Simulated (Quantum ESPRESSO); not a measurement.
**CeRh3C: parallel moments in the primitive cell**

Does CeRh3C keep a moment from a parallel start?

Calculated with Quantum ESPRESSO 7.5; PBE with U = 6 eV on Ce f (atomic projectors); plane waves with SSSP 1.3 efficiency PBE potentials, no spin-orbit coupling.

## 1. Starting point

The structure is cubic, space group Pm-3m (No. 221). Conventional cell: a = 4.229 Å, b = 4.229 Å, c = 4.229 Å, α = 90.00°, β = 90.00°, γ = 90.00°. Nearest to Ce lie 12 Rh at 2.99 Å and 8 C at 3.66 Å. Nearest to Rh lie 2 C at 2.11 Å and 4 Ce at 2.99 Å and 8 Rh at 2.99 Å. C has 6 Rh at 2.11 Å and 8 Ce at 3.66 Å nearest. Farther neighbours are not listed.

The cell comes from Materials Project 2023-11-01, a database of computed structures, and need not be the stable phase.

## 2. Start 1: ferro +

The signs are those of the starting moments on the seeded atoms, the atoms that are given a moment.

pw.in

```
&CONTROL
  calculation = 'scf'
  prefix = 'pwscf'
  outdir = './tmp'
  pseudo_dir = './pseudo'
  disk_io = 'nowf'
  tprnfor = .true.
  tstress = .true.
/
&SYSTEM
  ibrav = 0
  nat = 5
  ntyp = 3
  ecutwfc = 60
  ecutrho = 400
  nbnd = 41
  occupations = 'smearing'
  smearing = 'fd'
  degauss = 0.00999582
  nspin = 2
  starting_magnetization(1) = 0.0833
  starting_magnetization(2) = 0
  starting_magnetization(3) = 0
/
&ELECTRONS
  conv_thr = 1d-08
  electron_maxstep = 150
  mixing_beta = 0.3
/
ATOMIC_SPECIES
Ce    140.1160 Ce.paw.z_12.atompaw.wentzcovitch.v1.2.upf
Rh    102.9055 Rh_ONCV_PBE-1.0.oncvpsp.upf
C      12.0110 C.pbe-n-kjpaw_psl.1.0.0.UPF
CELL_PARAMETERS bohr
   7.9907976248    0.0000000000    0.0000000000
   0.0000000000    7.9907976248    0.0000000000
   0.0000000000    0.0000000000    7.9907976248
ATOMIC_POSITIONS crystal
Ce      0.0000000000    0.0000000000    0.0000000000
Rh      0.0000000000    0.5000000000    0.5000000000
Rh      0.5000000000    0.5000000000    0.0000000000
Rh      0.5000000000    0.0000000000    0.5000000000
C       0.5000000000    0.5000000000    0.5000000000
K_POINTS automatic
6 6 6 0 0 0
HUBBARD {atomic}
U Ce-4f 6.0000
```

The run is started by

```console
> OMP_NUM_THREADS=1 mpirun -n 2 pw.x -nk 2 -in pw.in > pw.out
```

Log:

```text
Program PWSCF v.7.5 starts

     file Ce.paw.z_12.atompaw.wentzcovitch.v1.2.upf: wavefunction(s)  6S 0P 5D 0D 4F 0F renormalized
     file C.pbe-n-kjpaw_psl.1.0.0.UPF: wavefunction(s)  2S 2P renormalized
     Message from routine setup:
     using ibrav=0 with symmetry is DISCOURAGED, use correct ibrav instead

     K-points division:     npool     =       2
     Subspace diagonalization in iterative solution of the eigenvalue problem:

     G-vector sticks info
     --------------------
     sticks:   dense  smooth     PW     G-vecs:    dense   smooth      PW
     Sum        2025    1217    357                68891    31967    5137

     Using Slab Decomposition

     bravais-lattice index     =            0
     lattice parameter (alat)  =       7.9908  a.u.
     unit-cell volume          =     510.2352 (a.u.)^3
     number of atoms/cell      =            5
     number of atomic types    =            3
     number of electrons       =        67.00
     number of Kohn-Sham states=           41
     kinetic-energy cutoff     =      60.0000  Ry
     charge density cutoff     =     400.0000  Ry
     scf convergence threshold =      1.0E-08
     mixing beta               =       0.3000
     number of iterations used =            8  plain     mixing
     Exchange-correlation= SLA  PW   PBX  PBC
                           (   1   4   3   4   0   0   0)
     Hubbard projectors: atomic
     Hubbard parameters of DFT+U (Dudarev formulation) in eV:
     U(Ce-4f) =  6.0000

     Internal variables: lda_plus_u =T, lda_plus_u_kind = 0

     Internal variables: orbital_resolved =F, hub_pot_fix =F, apply_U = F

     celldm(1)=   7.990798  celldm(2)=   0.000000  celldm(3)=   0.000000
     celldm(4)=   0.000000  celldm(5)=   0.000000  celldm(6)=   0.000000

     crystal axes: (cart. coord. in units of alat)
               a(1) = (   1.000000   0.000000   0.000000 )
               a(2) = (   0.000000   1.000000   0.000000 )
               a(3) = (   0.000000   0.000000   1.000000 )

     reciprocal axes: (cart. coord. in units 2 pi/alat)
               b(1) = (  1.000000  0.000000  0.000000 )
               b(2) = (  0.000000  1.000000  0.000000 )
               b(3) = (  0.000000  0.000000  1.000000 )

     PseudoPot. # 1 for Ce read from file:
     Ce.paw.z_12.atompaw.wentzcovitch.v1.2.upf
     Pseudo is Projector augmented-wave + core cor, Zval = 12.0
     Generated using ATOMPAW code
     Shape of augmentation charge: BESSEL
     Using radial grid of 1102 points,  8 beta functions with:
                l(1) =   0
                l(2) =   0
                l(3) =   1
                l(4) =   1
                l(5) =   2
                l(6) =   2
                l(7) =   3
                l(8) =   3
     Q(r) pseudized with 0 coefficients

     PseudoPot. # 2 for Rh read from file:
     Rh_ONCV_PBE-1.0.oncvpsp.upf
     Pseudo is Norm-conserving, Zval = 17.0
     Generated using ONCVPSP code by D. R. Hamann
     Using radial grid of 1442 points,  6 beta functions with:
                l(1) =   0
                l(2) =   0
                l(3) =   1
                l(4) =   1
                l(5) =   2
                l(6) =   2

     PseudoPot. # 3 for C  read from file:
     C.pbe-n-kjpaw_psl.1.0.0.UPF
     Pseudo is Projector augmented-wave + core cor, Zval =  4.0
     Generated using "atomic" code by A. Dal Corso  v.5.1
     Shape of augmentation charge: PSQ
     Using radial grid of 1073 points,  4 beta functions with:
                l(1) =   0
                l(2) =   0
                l(3) =   1
                l(4) =   1
     Q(r) pseudized with 0 coefficients

     atomic species   valence    mass     pseudopotential
     Ce               12.00   140.11600     Ce( 1.00)
     Rh               17.00   102.90550     Rh( 1.00)
     C                 4.00    12.01100     C ( 1.00)

     Starting magnetic structure
     atomic species   magnetization
     Ce              0.083
     Rh              0.000
     C               0.000

     48 Sym. Ops., with inversion, found

   Cartesian axes

     site n.     atom                  positions (alat units)
         1        Ce     tau(   1) = (   0.0000000   0.0000000   0.0000000  )
         2        Rh     tau(   2) = (   0.0000000   0.5000000   0.5000000  )
         3        Rh     tau(   3) = (   0.5000000   0.5000000   0.0000000  )
         4        Rh     tau(   4) = (   0.5000000   0.0000000   0.5000000  )
         5        C      tau(   5) = (   0.5000000   0.5000000   0.5000000  )

     number of k points=    20  Fermi-Dirac smearing, width (Ry)=  0.0100
                       cart. coord. in units 2pi/alat
        k(    1) = (   0.0000000   0.0000000   0.0000000), wk =   0.0046296
        k(    2) = (   0.0000000   0.0000000   0.1666667), wk =   0.0277778
        k(    3) = (   0.0000000   0.0000000   0.3333333), wk =   0.0277778
        k(    4) = (   0.0000000   0.0000000  -0.5000000), wk =   0.0138889
        k(    5) = (   0.0000000   0.1666667   0.1666667), wk =   0.0555556
        [... 15 further k-points ...]

     Dense  grid:    68891 G-vectors     FFT dimensions: (  54,  54,  54)

     Smooth grid:    31967 G-vectors     FFT dimensions: (  40,  40,  40)

     Check: negative core charge=   -0.000002
     Generating pointlists ...
     new r_m :   0.2917 (alat units)  2.3308 (a.u.) for type    1
     new r_m :   0.2063 (alat units)  1.6481 (a.u.) for type    2
     new r_m :   0.2063 (alat units)  1.6481 (a.u.) for type    3

     Initial potential from superposition of free atoms

     starting charge      66.9917, renormalised to      67.0000

     STARTING HUBBARD OCCUPATIONS:

     =================== HUBBARD OCCUPATIONS ===================
     ------------------------ ATOM    1 ------------------------
     Tr[ns(  1)] (up, down, total) =   1.00000  0.00000  1.00000
     Atomic magnetic moment for atom   1 =   1.00000
     [... lines left out ...]
     Number of occupied Hubbard levels =    1.0000

     Atomic wfc used for Hubbard projectors are NOT orthogonalized

     Starting wfcs are   66 randomized atomic wfcs
     Checking if some PAW data can be deallocated...

     Self-consistent Calculation

     iteration #  1     ecut=    60.00 Ry     beta= 0.30
     Davidson diagonalization with overlap
     ethr =  1.00E-02,  avg # of iterations =  2.3

     =================== HUBBARD OCCUPATIONS ===================
     ------------------------ ATOM    1 ------------------------
     Tr[ns(  1)] (up, down, total) =   0.09979  0.07514  0.17494
     Atomic magnetic moment for atom   1 =   0.02465
     [... lines left out ...]
     Number of occupied Hubbard levels =    0.1749

     total energy              =   -1150.81366835 Ry
     estimated scf accuracy    <       1.34335588 Ry

     total magnetization       =     0.07 Bohr mag/cell
     absolute magnetization    =     0.16 Bohr mag/cell

     iteration #  2     ecut=    60.00 Ry     beta= 0.30
     Davidson diagonalization with overlap
     ethr =  2.01E-03,  avg # of iterations =  7.1

     total energy              =   -1149.21046156 Ry
     estimated scf accuracy    <      23.50780426 Ry

     total magnetization       =     2.97 Bohr mag/cell
     absolute magnetization    =     3.23 Bohr mag/cell

     iteration #  3     ecut=    60.00 Ry     beta= 0.30
     Davidson diagonalization with overlap
     ethr =  2.01E-03,  avg # of iterations =  9.7

     total energy              =   -1151.31496881 Ry
     estimated scf accuracy    <       0.63673792 Ry

     total magnetization       =     0.10 Bohr mag/cell
     absolute magnetization    =     0.17 Bohr mag/cell

     [... further iterations left out ...]

     iteration # 50     ecut=    60.00 Ry     beta= 0.30
     Davidson diagonalization with overlap
     ethr =  2.17E-10,  avg # of iterations =  2.0

     negative rho (up, down):  0.000E+00 1.093E-03

     total energy              =   -1151.19755299 Ry
     estimated scf accuracy    <       0.00000008 Ry

     total magnetization       =     0.51 Bohr mag/cell
     absolute magnetization    =     0.62 Bohr mag/cell

     iteration # 51     ecut=    60.00 Ry     beta= 0.30
     Davidson diagonalization with overlap
     ethr =  1.24E-10,  avg # of iterations =  5.6

     negative rho (up, down):  0.000E+00 1.098E-03

     total energy              =   -1151.19755300 Ry
     estimated scf accuracy    <       0.00000017 Ry

     total magnetization       =     0.51 Bohr mag/cell
     absolute magnetization    =     0.62 Bohr mag/cell

     iteration # 52     ecut=    60.00 Ry     beta= 0.30
     Davidson diagonalization with overlap
     ethr =  1.24E-10,  avg # of iterations =  4.2

     negative rho (up, down):  0.000E+00 1.098E-03

     total energy              =   -1151.19755302 Ry
     estimated scf accuracy    <       0.00000004 Ry

     total magnetization       =     0.51 Bohr mag/cell
     absolute magnetization    =     0.61 Bohr mag/cell

     iteration # 53     ecut=    60.00 Ry     beta= 0.30
     Davidson diagonalization with overlap
     ethr =  6.45E-11,  avg # of iterations =  2.9

     negative rho (up, down):  0.000E+00 1.099E-03

     Magnetic moment per site  (integrated on atomic sphere of radius R)
     atom   1 (R=0.292)  charge=  9.1082  magn=  0.5159
     atom   2 (R=0.206)  charge= 13.2287  magn= -0.0163
     atom   3 (R=0.206)  charge= 13.2287  magn= -0.0163
     atom   4 (R=0.206)  charge= 13.2287  magn= -0.0163
     atom   5 (R=0.206)  charge=  3.2795  magn=  0.0078

     End of self-consistent calculation

     =================== HUBBARD OCCUPATIONS ===================
     ------------------------ ATOM    1 ------------------------
     Tr[ns(  1)] (up, down, total) =   0.70262  0.16947  0.87209
     Atomic magnetic moment for atom   1 =   0.53315
     [... lines left out ...]
     Number of occupied Hubbard levels =    0.8721

     [... lines left out ...]
     the Fermi energy is    19.7214 ev

!    total energy              =   -1151.19755303 Ry
     estimated scf accuracy    <          7.9E-10 Ry
     smearing contrib. (-TS)   =      -0.02720387 Ry
     internal energy E=F+TS    =   -1151.17034916 Ry

     The total energy is F=E-TS. E is the sum of the following terms:
     one-electron contribution =    -207.76411638 Ry
     hartree contribution      =     146.49119649 Ry
     xc contribution           =     -84.36325286 Ry
     ewald contribution        =    -594.82540523 Ry
     Hubbard energy            =       0.17567176 Ry
     one-center paw contrib.   =    -410.88444294 Ry

     total magnetization       =     0.51 Bohr mag/cell
     absolute magnetization    =     0.61 Bohr mag/cell

     convergence has been achieved in  53 iterations

     negative rho (up, down):  0.000E+00 1.099E-03

     Forces acting on atoms (cartesian axes, Ry/au):

     atom    1 type  1   force =     0.00000000    0.00000000    0.00000000
     atom    2 type  2   force =     0.00000000    0.00000000    0.00000000
     atom    3 type  2   force =     0.00000000    0.00000000    0.00000000
     atom    4 type  2   force =     0.00000000    0.00000000    0.00000000
     atom    5 type  3   force =     0.00000000    0.00000000    0.00000000

     Total force =     0.000000     Total SCF correction =     0.000000

     Computing stress (Cartesian axis) and pressure

     negative rho (up, down):  0.000E+00 1.099E-03
          total   stress  (Ry/bohr**3)                   (kbar)     P=        8.94
   0.00006080   0.00000000   0.00000000            8.94        0.00        0.00
   0.00000000   0.00006080   0.00000000            0.00        8.94        0.00
   0.00000000   0.00000000   0.00006080            0.00        0.00        8.94

=------------------------------------------------------------------------------=
   JOB DONE.
=------------------------------------------------------------------------------=
```

Wall time 5.6 min (2 MPI ranks of Arm Neoverse V2, shared host); peak memory 0.96 GiB.

Spin moment in the atom's sphere by atom:

```tsv
atom	spin moment in the atom's sphere (μB)
Ce1	0.516
Rh2	-0.016
Rh3	-0.016
Rh4	-0.016
C5	0.008
```

Read from the output:

- smearing term TS: 0.3701 eV
- pressure: 0.8944 GPa
- magnetization: 0.506 μB
- absolute magnetization: 0.615 μB
- final state: ferromagnetic

## 3. Start 2: no spin polarisation

Changes to pw.in since step 2:

```diff
@@ -19,6 +19,2 @@
   degauss = 0.00999582
-  nspin = 2
-  starting_magnetization(1) = 0.0833
-  starting_magnetization(2) = 0
-  starting_magnetization(3) = 0
 /
```

Log:

```text
     [... lines left out ...]
Program PWSCF v.7.5 starts
     [... lines left out ...]
     number of atoms/cell      =            5
     [... lines left out ...]
     number of electrons       =        67.00
     number of Kohn-Sham states=           41
     kinetic-energy cutoff     =      60.0000  Ry
     charge density cutoff     =     400.0000  Ry
     scf convergence threshold =      1.0E-08
     [... lines left out ...]
     48 Sym. Ops., with inversion, found
     [... lines left out ...]
     number of k points=    20  Fermi-Dirac smearing, width (Ry)=  0.0100
     [... lines left out ...]
     iteration #150     ecut=    60.00 Ry     beta= 0.30
     [... lines left out ...]
     estimated scf accuracy    <       0.31645062 Ry
     [... lines left out ...]
     convergence NOT achieved after 150 iterations: stopping
[key lines of the parts left out:]
total energy              =   -1151.21072363 Ry
```

Wall time 9.3 min (2 MPI ranks); peak memory 0.87 GiB.

Residual by cycle:

cycle, log10 residual and a bar from the least value:
```
        1        1.3 ##############################
       15        0.0 #################
       28       -1.5 ###
       42       -1.1 ######
       55       -1.3 ####
       69       -1.7 #
       82       -1.7 #
       96       -1.6 #
      109       -0.2 ################
      123        0.3 ####################
      136       -1.7 
      150        0.6 ########################
```

No converged result was reached; the numbers in the log don't describe the system.

After 150 cycles the residual stands at 4.3, against 0.21 at cycle 76 and a least value of 0.0048. The cap of 150 cycles in the input ended the loop.

## 4. Occupations of the corrected shells in the lowest state

Occupations of the Hubbard shells:

```tsv
block	type	shell	spin	electrons	occupation numbers
1	Ce	4f	up	0.7026	0.093 0.093 0.093 0.095 0.109 0.109 0.109
1	Ce	4f	down	0.1695	0.015 0.019 0.019 0.019 0.032 0.032 0.032
```

## 5. Summary of results

```yaml
state_found: ferromagnetic (from ferro +)
largest_site_moment: 0.516 μB
```

What this shows: No opposed start was run, so this says nothing of the order that the crystal takes. Open 4f shells have many stationary orbital fillings, so the state need not be the lowest, and spin-only moments miss the orbital part. Energies are free energies at an electronic temperature of 1580 K, which lowers moments and differences where the moments are itinerant.

[Logs and program files are shortened in this print: banners, set-up blocks, solver, clock and traceback lines can be left out without a mark of their own.]

[Logs are printed without paths, hosts, clocks, repeated set-up lines and the standing remarks that a program may print on its own settings, such as how far it seeks lower states.]

[Hosts, paths, dates, database ids (printed as entryN), source tags and the programs' standing remarks are cut or masked in the printed files.]

[Where a cell is said to come from a database of computed structures, the database is the Materials Project.]
